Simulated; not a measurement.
# Where Al_C-Si_C puts its levels in the gap of C (Fd-3m)

Wanted: the transition levels of a complex in C (Fd-3m), from a cell of 128 host atoms with 2 C taken out and 1 Al and 1 Si put in.

Program: an electronic-structure code. Level of theory: place-levels on PBEsol runs: charge-transition levels and formation energies with image-charge correction and potential alignment at the atomic sites; PAW set soft_1. Results are calculated unless marked as measured.

**What experiment says.**

For C, diamond (bulk crystal), “Enhanced Electron Emission Performance and Air‐Surface Stability in ScO‐Terminated Diamond for Thermionic Energy Converters” (2024, pmc:11600692) quotes earlier work: band gap (experimental band gap used as input) 5.47 eV [Literature experimental gap used as input, no source or temperature given; indirect gap …].

This is a report of a sequence of runs, with most program output left out.

### Step 1. Set-up

The cell holds 128 atoms: 126 C, 1 Si and 1 Al. Cell: a = 10.052 Å, b = 10.052 Å, c = 10.052 Å, α = 60.0°, β = 60.0°, γ = 60.0°. It derives from C (space group Fd-3m). Nearest the centre at fractional (0.406, 0.531, 0.531): Si54 at 0.77 Å, Al85 at 0.77 Å, C55 at 1.94 Å, C53 at 1.94 Å, C84 at 1.94 Å, C86 at 1.94 Å, C78 at 1.94 Å, C61 at 1.94 Å.

The host's dielectric constants go in as inputs: 5.87 for the electrons alone, 5.87 with the ions, from a response run on this crystal (DFPT, PBEsol) at that run's own cell.

The cell's shortest repeat is 10.1 Å.

### Step 2. Charge states

Levels follow from differences of total energies between charge states, each relaxed by itself.

Random displacements of about 0.05 Å break the site symmetry at the start, so that the relaxation can reach a distorted minimum if there is one. Forces are taken at one point at (¼, ¼, ¼). The cell holds 1 electron more than the neutral one, with a uniform background that keeps it neutral on the whole.

The sampling was tested on the host first: at the k-points planned (1x1x1 shifted 0.25 0.25 0.25) its energy lies 0.034 eV an atom from the dense-mesh value, so the final energies take a denser sampling.

One of the inputs; charge, spin and start change from state to state.

Contents of qm1.relax/input.yaml:

```yaml
crystal:
  lattice:
    - [0.0, 7.10752372, 7.10752372]
    - [7.10752372, 0.0, 7.10752372]
    - [7.10752372, 7.10752372, 0.0]
  atoms:
    - { symbol: C, position: [0.0, 0.0, 0.0] }
    - { symbol: C, position: [0.0625, 0.0625, 0.0625] }
[... 43 atom lines left out ...]
    - { symbol: C, position: [0.3125, 0.3125, 0.5625] }
[... 1 atom line left out ...]
    - { symbol: C, position: [0.3125, 0.3125, 0.8125] }
[... 3 atom lines left out ...]
    - { symbol: C, position: [0.3125, 0.5625, 0.3125] }
    - { symbol: C, position: [0.25, 0.5, 0.5] }
    - { symbol: Si, position: [0.3125, 0.5625, 0.5625] }
    - { symbol: C, position: [0.25, 0.5, 0.75] }
    - { symbol: C, position: [0.3125, 0.5625, 0.8125] }
[... 3 atom lines left out ...]
    - { symbol: C, position: [0.3125, 0.8125, 0.3125] }
    - { symbol: C, position: [0.25, 0.75, 0.5] }
    - { symbol: C, position: [0.3125, 0.8125, 0.5625] }
[... 14 atom lines left out ...]
    - { symbol: C, position: [0.5, 0.25, 0.5] }
    - { symbol: C, position: [0.5625, 0.3125, 0.5625] }
    - { symbol: C, position: [0.5, 0.25, 0.75] }
[... 3 atom lines left out ...]
    - { symbol: C, position: [0.5, 0.5, 0.25] }
    - { symbol: C, position: [0.5625, 0.5625, 0.3125] }
    - { symbol: Al, position: [0.5, 0.5, 0.5] }
    - { symbol: C, position: [0.5625, 0.5625, 0.5625] }
    - { symbol: C, position: [0.5, 0.5, 0.75] }
[... 3 atom lines left out ...]
    - { symbol: C, position: [0.5, 0.75, 0.25] }
[... 1 atom line left out ...]
    - { symbol: C, position: [0.5, 0.75, 0.5] }
[... 34 atom lines left out ...]
    - { symbol: C, position: [0.8125, 0.8125, 0.8125] }
  host:
    repeats: [4, 4, 4]
    atoms:
      - { symbol: C, position: [0.0, 0.0, 0.0] }
      - { symbol: C, position: [0.25, 0.25, 0.25] }
total_charge: -1
basis:
  ecutwfc: 420
  xc_grid: 2
hamiltonian:
  xc: pbesol
  pseudopotentials: { kind: paw, paw: { folder: soft_1 }, xc_functional: pbe }
kpoints:
  mp_grid: { grid: [1, 1, 1], shift: [0.25, 0.25, 0.25] }
scf:
  occupations: { method: fixed }
  max_iter: 60
output:
  forces: true
  charged_corrections:
    epsilon: 5.87
    static_epsilon: 5.87
    defect_position: [0.40625, 0.53125, 0.53125]
relax:
  f_tol: 0.02
  max_steps: 80
  random_displacement: { amplitude: 0.05, seed: 2720 }
checkpoint:
  write: "../qm1.relax.run"
  compress: false
  write_wavefunctions: true
  write_every: 100000
```

On the command line:

```sh
dft run input.yaml --threads 4 --pin off --max-ram 7536MiB --backend cpu --events-out ev --progress --plain --runs-dir out
```

The relaxed structure is kept and the sampling changed to a 2×2×2 shifted mesh.

The run of this state that the levels use, under PBEsol:

Contents of qm1.point/input.yaml:

```yaml
crystal:
  checkpoint: "../qm1.relax.run"
  host: checkpoint
total_charge: -1
basis:
  ecutwfc: 420
  xc_grid: 2
hamiltonian:
  xc: pbesol
  pseudopotentials: { kind: paw, paw: { folder: soft_1 }, xc_functional: pbe }
kpoints:
  mp_grid: { grid: [2, 2, 2], shift: [0.5, 0.5, 0.5] }
scf:
  occupations: { method: fermi_dirac, width: 0.01 }
  max_iter: 60
output:
  forces: true
  eigenvalues: true
  charged_corrections:
    epsilon: 5.87
    static_epsilon: 5.87
    defect_position: [0.40625, 0.53125, 0.53125]
  eigenstates: { localisation: true }
  populations: true
  band_densities: [{ bands: [v1, v1] }, { bands: [c1, c1] }]
  write_density: true
  write_potential: true
  volumetric_format: npy
checkpoint:
  read: "../qm1.relax.run"
  write: "../qm1.point.run"
  compress: false
  write_wavefunctions: false
  write_every: 100000
```

Relaxations under PBEsol at one point at (¼, ¼, ¼); times on 4 threads of Arm Neoverse V2, shared host:

| charge | moment (μB) | occupations | outcome | steps | largest displacement against the far atoms (Å) | time |
| --- | --- | --- | --- | --- | --- | --- |
| −1 | 0 | fixed | converged | 8 | 0.40 | 97 s |
| 0 | 1 | fixed | converged | 11 | 0.68 | 4.4 min |
| +1 | 0 | fixed | converged | 12 | 1.00 | 2.4 min |

Single points under PBEsol at a 2×2×2 shifted mesh; times on 4 threads of Arm Neoverse V2, shared host:

| charge | moment (μB) | occupations | outcome | time |
| --- | --- | --- | --- | --- |
| −1 | 0 | fermi-dirac | converged | 1.8 min |
| 0 | 1 | fermi-dirac | converged | 3.8 min |
| +1 | 0 | fermi-dirac | converged | 97 s |

Distances (Å) from the ideal centre to the nearest atoms after relaxation with PBEsol:

```csv
charge,moment (μB),1.,2.,3.,4.,5.,6.
−1,0,Si 0.84,Al 1.17,C 2.13,C 2.13,C 2.13,C 2.20
0,1,Si 0.68,Al 1.45,C 2.08,C 2.08,C 2.09,C 2.17
+1,0,Si 0.45,Al 1.76,C 2.03,C 2.03,C 2.04,C 2.05
```

### Step 3. place-levels, PBEsol

A charged cell interacts with its images and the background, and its potential has another zero than the host's. place-levels removes the first by a point-charge model, screened by the static dielectric constant since the ions have relaxed around the charge, and the second by comparing potentials at atoms far from the defect.

The host is a run of the defect-free crystal in the same cutoffs, grids and k-points, so that basis and sampling errors cancel in part in the differences. The host is run in a cell of 2 atoms on a matching mesh. Its band edges are searched through the zone by a band path, so the gap is smaller than, or equal to, that on the mesh. Chemical potentials are energies per atom of C (diamond), Al (fcc) and Si (diamond), run with the same functional and cutoff. Carbon is taken as diamond, which semilocal functionals can put about 0.1 eV an atom over graphite.

Contents of levels.point.yaml:

```yaml
host:
  run: host.point.run
states: [qm1.point.run, q0_M1.point.run, qp1.point.run]
geometry_from:
  qm1.point.run: qm1.relax.run
  q0_M1.point.run: q0_M1.relax.run
  qp1.point.run: qp1.relax.run
  host.point.run: host.relax.run
chemical_potentials:
  C:
    energy: -246.668769
    dataset: "<sha256 of the dataset>"
  Al:
    energy: -524.554572
    dataset: <sha256 of the dataset>
  Si:
    energy: -621.49341
    dataset: <sha256 of the dataset>
epsilon: 5.87
static_epsilon: 5.87
vertical:
  - { from: qm1.point.run, to: qm1.point_neutral.run }
  - { from: qp1.point.run, to: qp1.point_neutral.run }
```

On the command line:

```sh
dft place-levels levels.point.yaml -- --threads 4 --pin off --max-ram 7536MiB
```

Wall time 0.42 s (4 threads of Arm Neoverse V2, shared host).

Levels between the charges placed, in eV above the valence top:

|  | gap (eV) | (+1/0) | (0/−1) |
| --- | --- | --- | --- |
| PBEsol | 4.02 | 2.20 | 2.71 |

Corrections by state:

```csv
charge,moment (μB),image terms and alignment (eV),band filling (eV),ε used,"over the lowest of its charge, as the program ranks them, band filling apart (eV)"
+1,0.0,0.603,-,5.87,0.000
0,1.0,0.000,-,-,0.000
−1,0.0,0.201,-,5.87,0.000
```

The charged structures listed were also run neutral, and place-levels reads from each pair, by the potential or the spins, how wide the charge is by which they differ; that can be the carrier of either run.

| charge | rms radius (Å) | spread where it is widest against the cell (Å) | wide from (Å) | reading |
| --- | --- | --- | --- | --- |
| +1 | 2.0 | 1.53 | 1.42 | wide |
| −1 | 1.8 | 1.53 | 1.42 | wide |

The neutral runs of these pairs need not share the spin of the lowest neutral state, and very wide values only mean spread over the cell.

From the program's caveats on the states, each cut to its opening words:

- charge +1, −1: it parts from the run at its places by a charge that spreads by about 1.5 Å along one vector (1.4 Å or more is wide), by its potential at epsilon 5.87, taken [...]
- charge +1: the far atoms show a dipole or second moment of the defect's charge, for which the correction takes or leaves out 0.091 eV: further moments aren't read, and [...]

Chemical potentials of the elements' reference phases, run alike. Formation energies (elemental references), with the Fermi level at the valence top and at the conduction bottom (gap 4.02 eV):

| charge | at valence top (eV) | at conduction bottom (eV) | correction included (eV) |
| --- | --- | --- | --- |
| +1 | 11.93 | 15.95 | 0.60 |
| 0 | 14.13 | 14.13 | 0.00 |
| −1 | 16.84 | 12.82 | 0.20 |

(Fermi level (eV), lowest formation energy (eV)): (0.00, 11.93), (0.37, 12.30), (0.73, 12.66), (1.10, 13.03), (1.46, 13.39), (1.83, 13.76), (2.19, 14.12), (2.56, 14.13), (2.92, 13.91), (3.29, 13.55), (3.65, 13.18), (4.02, 12.82)

### Step 4. The same at the relaxations' own k-points

The relaxations' own energies give the levels at their sampling, for comparison.

Contents of levels.relax_mesh.yaml:

```yaml
host:
  run: host.relax.run
states: [qm1.relax.run, q0_M1.relax.run, qp1.relax.run]
chemical_potentials:
  C:
    energy: -246.668769
    dataset: "<sha256 of the dataset>"
  Al:
    energy: -524.554572
    dataset: <sha256 of the dataset>
  Si:
    energy: -621.49341
    dataset: <sha256 of the dataset>
```

On the command line:

```sh
dft place-levels levels.relax_mesh.yaml -- --threads 4 --pin off --max-ram 7536MiB
```

It took 0.14 s on 4 threads.

Levels between neighbouring charges, in eV above the valence top:

|  | gap (eV) | (+1/0) | (0/−1) |
| --- | --- | --- | --- |
| one point at (¼, ¼, ¼) | 4.01 | 2.25 | 2.84 |
| a 2×2×2 shifted mesh | 4.02 | 2.20 | 2.71 |

Going from one point at (¼, ¼, ¼) to a 2×2×2 shifted mesh moves the levels that carry no band-filling term by up to 0.13 eV and formation energies against the elements by up to 0.12 eV.

### Step 5. What came out

- gap of the host: 4.02 eV (PBEsol)
- level (plus 1/0): 2.20 eV above the valence top
- level (0/minus 1): 2.71 eV above the valence top
- lowest of the charges placed, just above the valence top (0.02 eV): +1
- lowest of the charges placed, just below the conduction bottom (0.02 eV): −1
- lowest formation energy at mid-gap of the charges run, elemental references: 13.94 eV

What this shows: Of the charges placed (−1, 0 and +1), the lowest changes at 2.20 eV (+1/0) and 2.71 eV (0/−1) above the valence top, in a gap of 4.02 eV. Charges above +1 and below −1 were not placed, so these runs say nothing of levels that involve them. States placed: +1 at 0 μB; 0 at 1 μB; −1 at 0 μB. Other spin states or structures, where not listed, weren't placed. Al and Si is taken at its element; compounds, which aren't counted here, bound the chemical potentials and would shift these formation energies. Going from one point at (¼, ¼, ¼) to a 2×2×2 shifted mesh moves the levels that carry no band-filling term by up to 0.13 eV and formation energies against the elements by up to 0.12 eV. Limits: PBEsol makes the gap too small and tends to spread out bound carriers; force components of up to 0.18 eV/Å remain in a run at the final settings.

Comparison with the measured values:

| quantity | measured | PBEsol |
| --- | --- | --- |
| band gap (least gap of the host) (eV) | 5.47 | 4.02 (-1.45 eV) |

Measured values from pmc:11600692 (2024).

Verdict: The band gap is off by -1.45 eV: a clear miss. Local and semilocal functionals usually give gaps below the measured ones. Zero-point and thermal motion shift the measured gap.

[Logs are printed without paths, hosts, clocks, repeated set-up lines and the standing remarks that a program may print on its own settings, such as how far it seeks lower states.]

[Hosts, paths, dates, database ids (printed as entryN), source tags and the programs' standing remarks are cut or masked in the printed files.]

[Where a table of states has a column of steps, it counts the stored structures, which are thinned; the runs took as many ionic steps or more.]

[A defect's name tells the site on which it was built; relaxed atoms can leave that site.]

[For some hosts the program warned that the k-mesh of the response run may be too coarse for force constants and the static dielectric constant; such warnings are not shown here.]
